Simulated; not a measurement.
# Magnetic state of Ba2CuTeO6 from several starts, part 2 of 2

A self-consistent run ends on one state, which hangs on the start. Several orders of Ba2CuTeO6 are therefore started and their energies compared.

Plane-wave spin-polarised DFT; first run at PBEsol with U = 6 eV on Cu d; each input names its own settings.

So far, largest site moment (μB): step 2 (start 1: ferro ++) 0.629; step 4 (run 3 (antiferro q=(1/2,0,0) +−+−)) 0.621; step 5 (start 4: antiferro q=(1/2,0,0) +−−+) 0.614; step 6 (order 5, typed as antiferro q=(0,1/2,1/2) +−−+) 0.624; step 7 (order 6, typed as antiferro +−) 0.621.

## 8. Start 7: antiferro q=(1/2,0,0) +−+−

The same order again, its shells started from the orbital state of the lowest run.

input.yaml

```yaml
crystal:
  lattice:
    - [11.4799443194, 0.0, 0.0]
    - [-2.8673189873, 5.1303500474, 0.0]
    - [-0.0145053807, -3.1285267999, 9.6498166835]
  atoms:
    - { symbol: Ba, position: [0.06444487, 0.25741334, 0.37590949] }
    - { symbol: Ba, position: [0.56444487, 0.25741334, 0.37590949] }
    - { symbol: Ba, position: [0.43555513, 0.74258666, 0.62409051] }
    - { symbol: Ba, position: [0.93555513, 0.74258666, 0.62409051] }
    - { symbol: Ba, position: [0.358326065, 0.43143352, 0.14667728] }
    - { symbol: Ba, position: [0.858326065, 0.43143352, 0.14667728] }
    - { symbol: Ba, position: [0.141673935, 0.56856648, 0.85332272] }
    - { symbol: Ba, position: [0.641673935, 0.56856648, 0.85332272] }
[... 28 atom lines left out ...]
    - { symbol: O, position: [0.093444995, 0.3679573, 0.12338337] }
    - { symbol: O, position: [0.593444995, 0.3679573, 0.12338337] }
    - { symbol: O, position: [0.18783256, 0.20744501, 0.63197651] }
    - { symbol: O, position: [0.68783256, 0.20744501, 0.63197651] }
magnetization:
  spin_polarized: true
kpoints:
  mp_grid: { grid: [3, 6, 4] }
hamiltonian:
  xc: pbesol
  hubbard:
    occupation_matrices:
      a4_more:
        matrix:
          - [0.997, 0.0002, -0.0005, -0.0002, 0.0001]
          - [0.0002, 0.9908, 0.0001, 0.0, -0.005]
          - [-0.0005, 0.0001, 0.9938, -0.0044, 0.0]
          - [-0.0002, 0.0, -0.0044, 0.9931, -0.0001]
          - [0.0001, -0.005, 0.0, -0.0001, 0.9945]
      a4_less:
        matrix:
          - [0.9967, 0.0033, -0.0006, -0.0004, 0.0019]
          - [0.0033, 0.553, 0.0012, -0.0021, -0.247]
          - [-0.0006, 0.0012, 0.9934, -0.005, 0.0006]
          - [-0.0004, -0.0021, -0.005, 0.9924, -0.0013]
          - [0.0019, -0.247, 0.0006, -0.0013, 0.8609]
      a5_more:
        matrix:
          - [0.997, 0.0002, -0.0005, -0.0002, 0.0001]
          - [0.0002, 0.9908, 0.0001, 0.0, -0.005]
          - [-0.0005, 0.0001, 0.9938, -0.0044, 0.0]
          - [-0.0002, 0.0, -0.0044, 0.9931, -0.0001]
          - [0.0001, -0.005, 0.0, -0.0001, 0.9945]
      a5_less:
        matrix:
          - [0.9967, 0.0033, -0.0006, -0.0004, 0.0019]
          - [0.0033, 0.553, 0.0012, -0.0021, -0.247]
          - [-0.0006, 0.0012, 0.9934, -0.005, 0.0006]
          - [-0.0004, -0.0021, -0.005, 0.9924, -0.0013]
          - [0.0019, -0.247, 0.0006, -0.0013, 0.8609]
    sites:
      - { site: 8, l: d, u_eff: 6.0, starting_ns: [{ spin: up, occupation_matrix: a4_more }, { spin: down, occupation_matrix: a4_less }] }
      - { site: 9, l: d, u_eff: 6.0, starting_ns: [{ spin: up, occupation_matrix: a4_less }, { spin: down, occupation_matrix: a4_more }] }
      - { site: 10, l: d, u_eff: 6.0, starting_ns: [{ spin: up, occupation_matrix: a5_more }, { spin: down, occupation_matrix: a5_less }] }
      - { site: 11, l: d, u_eff: 6.0, starting_ns: [{ spin: up, occupation_matrix: a5_less }, { spin: down, occupation_matrix: a5_more }] }
    projectors: ortho-atomic
scf:
  occupations: { method: fermi_dirac, width: 0.1 }
  lower_state_search: "off"
checkpoint:
  write: ground.run
  compress: false
  write_wavefunctions: false
  write_every: 100000
```

Launch:

```
> dft run input.yaml --threads 32 --pin off --max-ram 92160MiB --backend cuda --events-out ev --progress --plain --runs-dir out --max-vram 78GiB
```

Run time: 7.8 s. Hardware: 1 × NVIDIA GB200 with 32 threads of Arm Neoverse V2, shared host; peak memory 2.6 GiB.

The run ends antiferromagnetic, with moments up to 0.621 μB, 0.839 meV an atom below the first run in free energy.

It ends on the same state as the earlier run of this order.

## 9. Start 8: ferro ++

The same order again, its shells started from the orbital state of the lowest run.

input.yaml

```yaml
crystal:
  lattice:
    - [5.7399721597, 0.0, 0.0]
    - [-2.8673189873, 5.1303500474, 0.0]
    - [-0.0145053807, -3.1285267999, 9.6498166835]
  atoms:
    - { symbol: Ba, position: [0.12888974, 0.25741334, 0.37590949] }
    - { symbol: Ba, position: [0.87111026, 0.74258666, 0.62409051] }
    - { symbol: Ba, position: [0.71665213, 0.43143352, 0.14667728] }
    - { symbol: Ba, position: [0.28334787, 0.56856648, 0.85332272] }
    - { symbol: Cu, position: [0.5922805, 0.18610233, 0.78320736], spin: 1.0 }
    - { symbol: Cu, position: [0.4077195, 0.81389767, 0.21679264], spin: 1.0 }
    - { symbol: Te, position: [0.0, 0.0, 0.0] }
    - { symbol: Te, position: [0.5, 0.0, 0.5] }
    - { symbol: O, position: [0.36382024, 0.7286449, 0.59540379] }
    - { symbol: O, position: [0.63617976, 0.2713551, 0.40459621] }
    - { symbol: O, position: [0.28683359, 0.09686313, 0.88666504] }
    - { symbol: O, position: [0.16891391, 0.79250461, 0.36682444] }
    - { symbol: O, position: [0.81311001, 0.6320427, 0.87661663] }
    - { symbol: O, position: [0.19311232, 0.89909109, 0.10928847] }
    - { symbol: O, position: [0.62433488, 0.79255499, 0.36802349] }
    - { symbol: O, position: [0.80688768, 0.10090891, 0.89071153] }
    - { symbol: O, position: [0.83108609, 0.20749539, 0.63317556] }
    - { symbol: O, position: [0.71316641, 0.90313687, 0.11333496] }
    - { symbol: O, position: [0.18688999, 0.3679573, 0.12338337] }
    - { symbol: O, position: [0.37566512, 0.20744501, 0.63197651] }
magnetization:
  spin_polarized: true
kpoints:
  mp_grid: { grid: [6, 6, 4] }
hamiltonian:
  xc: pbesol
  hubbard:
    occupation_matrices:
      a4_more:
        matrix:
          - [0.997, 0.0002, -0.0005, -0.0002, 0.0001]
          - [0.0002, 0.9908, 0.0001, 0.0, -0.005]
          - [-0.0005, 0.0001, 0.9938, -0.0044, 0.0]
          - [-0.0002, 0.0, -0.0044, 0.9931, -0.0001]
          - [0.0001, -0.005, 0.0, -0.0001, 0.9945]
      a4_less:
        matrix:
          - [0.9967, 0.0033, -0.0006, -0.0004, 0.0019]
          - [0.0033, 0.553, 0.0012, -0.0021, -0.247]
          - [-0.0006, 0.0012, 0.9934, -0.005, 0.0006]
          - [-0.0004, -0.0021, -0.005, 0.9924, -0.0013]
          - [0.0019, -0.247, 0.0006, -0.0013, 0.8609]
      a5_more:
        matrix:
          - [0.997, 0.0002, -0.0005, -0.0002, 0.0001]
          - [0.0002, 0.9908, 0.0001, 0.0, -0.005]
          - [-0.0005, 0.0001, 0.9938, -0.0044, 0.0]
          - [-0.0002, 0.0, -0.0044, 0.9931, -0.0001]
          - [0.0001, -0.005, 0.0, -0.0001, 0.9945]
      a5_less:
        matrix:
          - [0.9967, 0.0033, -0.0006, -0.0004, 0.0019]
          - [0.0033, 0.553, 0.0012, -0.0021, -0.247]
          - [-0.0006, 0.0012, 0.9934, -0.005, 0.0006]
          - [-0.0004, -0.0021, -0.005, 0.9924, -0.0013]
          - [0.0019, -0.247, 0.0006, -0.0013, 0.8609]
    sites:
      - { site: 4, l: d, u_eff: 6.0, starting_ns: [{ spin: up, occupation_matrix: a4_more }, { spin: down, occupation_matrix: a4_less }] }
      - { site: 5, l: d, u_eff: 6.0, starting_ns: [{ spin: up, occupation_matrix: a5_more }, { spin: down, occupation_matrix: a5_less }] }
    projectors: ortho-atomic
scf:
  occupations: { method: fermi_dirac, width: 0.1 }
  lower_state_search: "off"
checkpoint:
  write: ground.run
  compress: false
  write_wavefunctions: false
  write_every: 100000
```

It took 7.7 s on 1 × NVIDIA GB200 with 32 threads; peak memory 1.8 GiB; 1.9 min of CPU time.

The run ends ferromagnetic, with moments up to 0.629 μB.

It ends on the same state as the earlier run of this order.

## 10. The states side by side

Lowest of the starts tried; no proof of the ground state. Ranking, by row:

```tsv
typed order	final state	order kept	energy over the lowest (meV an atom)	energy (meV a magnetic atom)	largest moment (μB)	net moment (μB a cell)	atoms
antiferro q=(1/2,0,0) +--+	antiferromagnetic	yes	0	0	0.614	0	40
antiferro +-	antiferromagnetic	yes	0.971	9.706	0.621	0	20
antiferro q=(1/2,0,0) +-+-	antiferromagnetic	yes	1.05	10.5	0.621	0	40
antiferro q=(0,1/2,1/2) +--+	antiferromagnetic	yes	1.52	15.2	0.624	0	40
ferro ++	ferromagnetic	yes	1.889	18.89	0.629	1.997	20
```

## 11. Check by the couplings

Couplings from a run on the lowest state (constrained moments), the nearest shells, then any above a tenth of the largest J:

```tsv
pair	distance (Å)	mean J (meV)	range within the shell (meV)
Cu–Cu	5.31	-2.36	0
Cu–Cu	5.40	0.242	0.0097
Cu–Cu	5.47	-2.28	0
Cu–Cu	5.74	-2.21	0
Cu–Cu	5.88	0.191	0.0060
Cu–Cu	7.82	0.104	0.020
Cu–Cu	7.92	0.0868	0
Cu–Cu	7.93	0.0425	0.091
```

With E = −Σ J e·e over ordered pairs, summed pair by pair out to 11.76 Å, the orders cost (meV a magnetic atom):

```tsv
typed order	self-consistent	from the couplings
antiferro q=(1/2,0,0) +--+	0.0	0.0
antiferro +-	9.7	9.4
antiferro q=(1/2,0,0) +-+-	10.5	10.1
antiferro q=(0,1/2,1/2) +--+	15.2	14.1
ferro ++	18.9	16.9
```

## 12. What came out

```
lowest state found                : antiferromagnetic (typed antiferro q=(1/2,0,0) +−−+)
largest site moment in that state : 0.614 μB
net moment a cell in that state   : 0 μB
next state                        : antiferromagnetic, 9.71 meV a magnetic atom higher
```

**Reading.** Of the runs that finished, the antiferromagnetic state from the start «antiferro q=(1/2,0,0) +−−+» lies lowest, with moments up to 0.614 μB, 9.7 meV a magnetic atom below the next, another antiferromagnetic state. The moments on Cu change by no more than 3 % between the orders, so they keep their size. A coupling run on the lowest state with moments reads a negative rotation (-0.016 meV a cell at q = (0.00, -0.50, 0.00) of its cell, a point of a coarse mesh), so another order, collinear or not, may lie lower; for orders in the ranking the self-consistent energies outweigh this reading. The couplings rank the orders as the self-consistent runs do; the largest miss is 2.00 meV, on an order at 18.9 meV.

Caveats: The k meshes of the cells are not all equivalent, which blurs small differences. Only 5 distinct collinear end states were compared; further patterns, canted and longer-period orders are not in the ranking. The cell is a computed entry of a database, at its computed volume; whether it is the phase that this substance takes at low temperature was not checked, so the results belong to this structure alone. The program's own search for lower states was off in the run that this rests on.

[Logs and program files are shortened in this print: banners, set-up blocks, solver, clock and traceback lines can be left out without a mark of their own.]

[Logs are printed without paths, hosts, clocks, repeated set-up lines and the standing remarks that a program may print on its own settings, such as how far it seeks lower states.]

[Hosts, paths, dates, database ids (printed as entryN), source tags and the programs' standing remarks are cut or masked in the printed files.]

[Where a cell is said to come from a database of computed structures, the database is the Materials Project.]
